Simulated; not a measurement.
**Cost against accuracy in the optics of NiSe2 (model structure)**

Aim: to see which settings the spectrum of NiSe2 (model structure) depends on, and what each costs. The cell was made here by substitution or stacking, whether or not such a phase is known.

Method: DFT, PBE, plane-wave PAW, default files, scalar-relativistic, independent-particle optical response without local fields.

Report form: the programs' logs are mostly left out.

## (1) The starting structure

The cell holds 3 atoms: 2 Se and 1 Ni. Its edges and angles: a = 3.801 Å, b = 6.583 Å, c = 28.433 Å, α = 90.0°, β = 90.0°, γ = 30.0°. All S replaced by Se in a single layer of NiS2. Vacuum lies along c. The height across the vacuum is the one that the program set for its solve, not the one typed.

## (2) Relaxation

Spectra hang on bond lengths, so the cell is first brought to its minimum.

This step: DFT, PBE, plane-wave PAW, default files, scalar-relativistic, relaxation.

input.yaml

```yaml
crystal:
  lattice:
    - [3.80050652, 0.0, 0.0]
    - [5.70075977, 3.29133519, 0.0]
    - [0.0, 0.0, 18.1434411]
  atoms:
    - { symbol: Se, position: [0.0, 0.33333333, 0.56384437] }
    - { symbol: Se, position: [0.0, 0.33333333, 0.43615563] }
    - { symbol: Ni, position: [0.0, 0.0, 0.5], spin: 1.0 }
  periodic: [true, true, false]
magnetization:
  spin_polarized: true
kpoints:
  mp_grid: { grid: [14, 14, 1] }
scf:
  occupations: { method: fermi_dirac, width: 0.05 }
hamiltonian:
  xc: pbe
  pseudopotentials: { kind: paw }
output:
  forces: true
  stress: true
relax:
  f_tol: 0.02
  max_steps: 50
  cell: {}
```

Launch:

```bash
$ dft run input.yaml --threads 4 --pin off --max-ram 8192MiB --backend cpu --events-out ev --progress --plain --runs-dir out
```

Elapsed: 30 s, on 4 threads of AMD EPYC 9R45, shared host; peak memory 1 GiB.

With the open boundary the program solves in a cell lengthened to 28.4 Å along the normal; volumes below are of that cell.

Step by step:

```
step  energy less that of the first step (eV)  largest force component (eV/Å)  volume (Å³)
   1                                   0.0000                          0.7214       355.67
   2                                  -0.0844                          0.3094       343.13
   3                                  -0.1406                          0.7416       310.60
   4                                  -0.1799                          0.0671       311.81
   5                                  -0.1840                          0.0129       306.40
   6                                  -0.1842                          0.0021       304.90
  7*                                  -0.1827                          0.0019       304.90
```

Relaxation steps marked * repeat the geometry before them on a plane-wave basis chosen anew for their cell, so energy and pressure can jump there.

The run keeps the 12 symmetry operations that it works with, so distortions that break them were not tested.

```
cell as run  before  after  change
      a (Å)   3.801  3.519  -7.4 %
      b (Å)   6.583  6.095  -7.4 %
```

The atoms that moved most (Å, along periodic axes as changes of fractional coordinates times the final cell, across vacuum about the mean position):

```
atom     dx     dy      dz  length
 Se2  0.000  0.000  -0.143   0.143
 Se1  0.000  0.000   0.143   0.143
```

Final coordinates:

```xyz
3
Lattice="3.5188 0.0000 0.0000 5.2782 3.0474 0.0000 0.0000 0.0000 28.4334" Properties=species:S:1:pos:R:3
Se    1.7594    1.0158   10.3731
Se    1.7594    1.0158    7.7703
Ni    0.0000    0.0000    9.0717
```

The relaxation ends with a largest force component of 0.0019 eV/Å. No moment survives the cycle: this start ends non-magnetic.

## (3) Spectrum

The spectrum is a sum over vertical transitions between filled and empty bands at the fixed density, so many empty bands are needed.

This step: DFT, PBE, plane-wave PAW, default files, scalar-relativistic, independent-particle optical response without local fields.

input.yaml

```yaml
crystal:
  lattice:
    - [3.5188097877, 5.3e-09, 0.0]
    - [5.278214677, 3.0473786753, 0.0]
    - [0.0, 0.0, 17.6]
  atoms:
    - { symbol: Se, position: [0.0, 0.3333333333, 0.5739444732] }
    - { symbol: Se, position: [0.0, 0.3333333333, 0.4260555268] }
    - { symbol: Ni, position: [0.0, 0.0, 0.5] }
kpoints:
  mp_grid: { grid: [20, 20, 1] }
scf:
  occupations: { method: fermi_dirac, width: 0.05 }
hamiltonian:
  xc: pbe
  pseudopotentials: { kind: paw }
output:
  optics:
    e_range: [0, 20]
    de: 0.05
    sigma: 0.1
    drude_damping: 0.03
    nscf_kmesh: { grid: [36, 36, 1] }
    bands: { spectra_wanted_up_to: 20 }
```

Elapsed: 49 s, on 4 threads; peak memory 2.7 GiB; 3.2 min of CPU time.

Read-outs, printed or worked out from the files:

```
strongest absorbance peak                           : 8.551 eV
peak absorbance                                     : 15.51 %
bands summed                                        : 97
spectra valid up to                                 : 28.35 eV
program's estimate of the k-sum error in Im epsilon : 0.12 %
electrons in the f-sum                              : 17.95
```

The absorbance of the free sheet, E ∥ x or y has structure finer than the step of the table below, so its rows give means over 1 eV, whole bins alone (the curve runs from 0.3 to 20 eV). Peaks (eV: height): 0.8: 10.0, 2.2: 12.0, 5.2: 11.9, 7.2: 11.5, 8.6: 15.5, 10.2: 10.4, 11.1: 11.4.

Table of absorbance of the free sheet, E ∥ x or y by photon energy; means over each step:

photon energy (eV), absorbance of the free sheet, E ∥ x or y (%) and a bar from the least value:
```
        1        4.5 ######
        2        8.5 #################
        3        4.5 ######
        4        6.6 ############
        5        5.8 ##########
        6        7.7 ###############
        7        8.0 ################
        8        9.9 #####################
        9       13.0 ##############################
       10        9.4 ####################
       11        9.2 ###################
       12        7.2 ##############
       13        7.1 #############
       14        6.2 ###########
       15        4.5 ######
       16        3.9 ####
       17        3.1 ##
       18        2.4 
       19        2.3
```

## (4) Uniaxial strain, x +6.0 %

How does the response follow a deformation of the cell?

input.yaml, as its differences from that of step 3:

```diff
@@ -2,4 +2,4 @@
   lattice:
-    - [3.5188097877, 5.3e-09, 0.0]
-    - [5.278214677, 3.0473786753, 0.0]
+    - [3.729938375, 5.3e-09, 0.0]
+    - [5.5949075576, 3.0473786753, 0.0]
     - [0.0, 0.0, 17.6]
@@ -10,3 +10,3 @@
 kpoints:
-  mp_grid: { grid: [20, 20, 1] }
+  mp_grid: { grid: [19, 19, 1] }
 scf:
@@ -22,3 +22,3 @@
     drude_damping: 0.03
-    nscf_kmesh: { grid: [36, 36, 1] }
+    nscf_kmesh: { grid: [34, 34, 1] }
     bands: { spectra_wanted_up_to: 20 }
```

Run time: 2.3 min. Hardware: 4 threads; peak memory 5.4 GiB.

Numbers from this step:

| Quantity | Value |
| --- | --- |
| strongest absorbance peak | 6.962 eV |
| peak absorbance | 14.12 % |
| bands summed | 100 |
| spectra valid up to | 28.37 eV |
| program's estimate of the k-sum error in Im epsilon | 0.09 % |
| electrons in the f-sum | 17.80 |

The atoms keep their fractional positions in the strained cell; they aren't relaxed.

The strongest peak, at 8.55 eV before, now lies at 6.96 eV, at 2.9 times the base run's time.

## (5) Functional PBEsol

The cell stays as it is, so only the potential changes with the functional.

This step: DFT, PBEsol, plane-wave PAW, default files, scalar-relativistic, independent-particle optical response without local fields.

input.yaml

```yaml
crystal:
  lattice:
    - [3.5188097877, 5.3e-09, 0.0]
    - [5.278214677, 3.0473786753, 0.0]
    - [0.0, 0.0, 17.6]
  atoms:
    - { symbol: Se, position: [0.0, 0.3333333333, 0.5739444732] }
    - { symbol: Se, position: [0.0, 0.3333333333, 0.4260555268] }
    - { symbol: Ni, position: [0.0, 0.0, 0.5] }
kpoints:
  mp_grid: { grid: [20, 20, 1] }
scf:
  occupations: { method: fermi_dirac, width: 0.05 }
hamiltonian:
  xc: pbesol
  pseudopotentials: { kind: paw }
output:
  optics:
    e_range: [0, 20]
    de: 0.05
    sigma: 0.1
    drude_damping: 0.03
    nscf_kmesh: { grid: [36, 36, 1] }
    bands: { spectra_wanted_up_to: 20 }
```

It took 50 s on 4 threads; peak memory 2.8 GiB.

Read-outs, printed or worked out from the files:

```
strongest absorbance peak                           : 8.506 eV
peak absorbance                                     : 15.80 %
bands summed                                        : 97
spectra valid up to                                 : 28.43 eV
program's estimate of the k-sum error in Im epsilon : 0.11 %
electrons in the f-sum                              : 17.97
```

The absorbance of the free sheet has structure finer than the step of the table below, so its rows give means over 1 eV, whole bins alone (the curve runs from 0.3 to 20 eV). Peaks (eV: height): base run 0.8: 10.0, 2.2: 12.0, 5.2: 11.9, 7.2: 11.5, 8.6: 15.5, 10.2: 10.4, 11.1: 11.4; functional PBEsol 2.2: 12.0, 5.2: 12.8, 6.1: 10.3, 7.1: 11.5, 8.5: 15.8, 10.2: 10.3, 11.1: 10.8.

The runs together. Absorbance of the free sheet against photon energy; means over each step:

```
photon energy (eV)  base run (%)  functional PBEsol (%)
                 1          4.50                   4.53
                 2          8.47                   8.49
                 3          4.49                   4.51
                 4          6.65                   6.67
                 5          5.77                   6.36
                 6          7.67                   7.46
                 7          7.98                   8.21
                 8          9.86                   10.2
                 9          13.0                   12.6
                10          9.43                   9.48
                11          9.16                   8.99
                12          7.20                   6.99
                13          7.13                   7.01
                14          6.15                   6.11
                15          4.53                   4.44
                16          3.91                   3.84
                17          3.11                   3.08
                18          2.40                   2.36
                19          2.34                   2.32
```

The strongest peak goes from 8.55 to 8.51 eV, at about the same cost.

## (6) Runs side by side

Times are for 4 threads of AMD EPYC 9R45, shared host. The runs compared:

```
no.                        run  strongest absorbance peak (eV)     time  memory (GiB)
  1                   spectrum                           8.551     49 s           2.7
  2  uniaxial strain, x +6.0 %                           6.962  2.3 min           5.4
  3          functional PBEsol                           8.506     50 s           2.8
```

## (7) Summary of results

```json
{
  "strongest absorbance peak": "8.55 eV",
  "peak absorbance": "15.5 %"
}
```

In the base run the highest peak of the absorbance, the carriers’ rise at the lowest energies apart, is 15.5 % of normally incident light, at 8.55 eV (E ∥ x, up to 20 eV). The carriers' damping of 0.03 eV is typed, not computed; it shapes the response at the lowest energies. The run has no spin polarisation. A start with parallel moments lost them; other magnetic orders weren't tried. In the base run the cell is 17.6 Å high, and the in-plane polarisability is (ε − 1) times that height over 4π; a run in another cell uses its own height. The Fermi-Dirac width of 0.05 eV acts as an electron temperature of 580 K in the carriers' term.

[Logs are printed without paths, hosts, clocks, repeated set-up lines and the standing remarks that a program may print on its own settings, such as how far it seeks lower states.]

[Hosts, paths, dates, database ids (printed as entryN), source tags and the programs' standing remarks are cut or masked in the printed files.]
